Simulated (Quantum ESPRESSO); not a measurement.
# SiO2: quartz against stishovite under pressure

Which form of SiO2 has the lower enthalpy, and does pressure change the order? Both are relaxed at the same set pressures.

Calculated with Quantum ESPRESSO 7.5, PBEsol, GBRV 1.5 ultrasoft potentials, cutoff 680 eV, Fermi–Dirac smearing 0.02 eV, k-mesh 7×7×5, no spin polarisation, no spin-orbit coupling.

The stishovite cell takes smearing 0.02 eV and a 7×7×10 mesh.

Near zero pressure the quartz cell (P3_221, 9 atoms) is a = 4.9467 Å, b = 4.9467 Å, c = 5.4407 Å, α = 90.00°, β = 90.00°, γ = 120.00°; the stishovite cell (P4_2/mnm, 6 atoms) is a = 4.1947 Å, b = 4.1947 Å, c = 2.6787 Å, α = 90.00°, β = 90.00°, γ = 90.00°.

```
P (GPa)  V, quartz (Å³)  V, stishovite (Å³)  ΔE (meV)  ΔH = ΔE + PΔV (meV)
     −1          39.627              23.650     204.0                303.7
      0          38.433              23.567     206.6                206.6
      1          37.193              23.486     202.0                116.4
      2          36.293              23.407     193.1                 32.3
      6          33.687              23.104     134.9               −261.4
      8          32.710              22.961      97.8               −389.0
```

Values are for a formula unit, differences are stishovite less quartz, and 1 GPa Å³ = 6.2415 meV. **Question.** Give ΔH at 4 GPa, a row left out above, and the pressure at which the two forms cross, if they do.

Least squares with ΔH = h0 + h1 P + h2 P² gives h0 = 207.7 meV, h1 = −91.75 meV/GPa and h2 = 2.172 meV/GPa². Since dH/dP = V, the slope should equal ΔV: −14.866 Å³ × 6.2415 = −92.78 meV/GPa at 0 GPa. At 4 GPa the fit gives −124.5 meV. The run itself gives −122.0 meV, so the estimate misses by 2.5 meV; the fitted rows themselves lie up to 3.2 meV off the law.

ΔH passes through zero at 2.4 GPa, above which the stishovite form is lower. The two differ in coordination, where semilocal energies can be off by tenths of an eV a formula unit, and the crossing with them by several GPa. Coesite, not calculated here, lies between them. This compares two forms alone, at zero temperature, without vibrations or barriers; other forms may lie lower. At this level the cristobalite form lies below both at 0 GPa.

Measured cost of this study's runs, whether or not they are used above (Quantum ESPRESSO's pw.x, PBEsol, SiO2, cutoff 680.3 eV), on shared hosts:

| run | atoms | k-mesh | hardware | runs | wall time |
| --- | --- | --- | --- | --- | --- |
| cell relaxation | 9 | 7×7×5 | 8 MPI ranks of Arm Neoverse V2 | 1 | 36 s |
| cell relaxation and bands at fixed density | 9 | 7×7×5 | 8 MPI ranks of Arm Neoverse V2 | 7 | 48 s to 3.9 min each |
| cell relaxation | 6 | 7×7×10 | 8 MPI ranks of Arm Neoverse V2 | 1 | 14 s |
| cell relaxation, bands at fixed density and linear response | 6 | 7×7×10 | 8 MPI ranks of Arm Neoverse V2 | 7 | 78 s to 1.9 min each |
| cell relaxation and bands at fixed density | 12 | 6×6×4 | 8 MPI ranks of Arm Neoverse V1 | 1 | 1.9 min |

[Logs are printed without paths, hosts, clocks, repeated set-up lines and the standing remarks that a program may print on its own settings, such as how far it seeks lower states.]
